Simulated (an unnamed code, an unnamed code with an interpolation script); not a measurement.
Rows from a G0W0 calculation on GeSe (Pnma) (unnamed code; G0W0 on LDA, plane waves, PAW; 2×6×4 mesh, 1337 empty bands, screening to 220 eV), in eV. Spin-orbit coupling is left out.

The database entry behind the starting cell differs from later determinations by our own check (about 0.3 % short), so it need not match the best structure at ambient conditions.

| row | k | band | start | Σx | Σc at the solution | Vxc |
| --- | --- | --- | --- | --- | --- | --- |
| A | Γ | c3 | 11.252 | -7.931 | -4.385 | -12.476 |
| B | Γ | v3 | 7.453 | -16.084 | 1.187 | -14.512 |
| C | Γ | c2 | 11.181 | -8.018 | -4.207 | -12.332 |
| D | Γ | c1 | 9.147 | -8.723 | -3.668 | -12.527 |
| E | Γ | v1 | 8.464 | -16.502 | 0.720 | -15.435 |
| F | Γ | v2 | 7.744 | -16.325 | 1.223 | -14.706 |

**Question.** Give the quasiparticle energies and the shift of each level.

The quasiparticle equation reads E = start + Σx + Σc(E) − Vxc.

| row | E (eV) | shift (eV) |
| --- | --- | --- |
| A | 11.413 | +0.161 |
| B | 7.068 | −0.384 |
| C | 11.288 | +0.107 |
| D | 9.283 | +0.136 |
| E | 8.118 | −0.346 |
| F | 7.348 | −0.396 |

The gap over the computed points goes from 0.68 eV to 1.16 eV.

Limits: not at the basis limit; no spin-orbit coupling; coarse k mesh.

Measured cost: 3.3 min on 1 × NVIDIA GB200 with 16 threads of Arm Neoverse V2, shared host (unnamed code, G0W0, LDA, GeSe, 8 atoms, k-mesh 2×6×4, cutoff 420 eV, 1337 empty bands, screening cutoff 220 eV, contour deformation).

[Runs of the session that timed out or met a known fault of the program may be left out.]

[Hosts, paths, dates, database ids (printed as entryN), source tags and the programs' standing remarks are cut or masked in the printed files.]
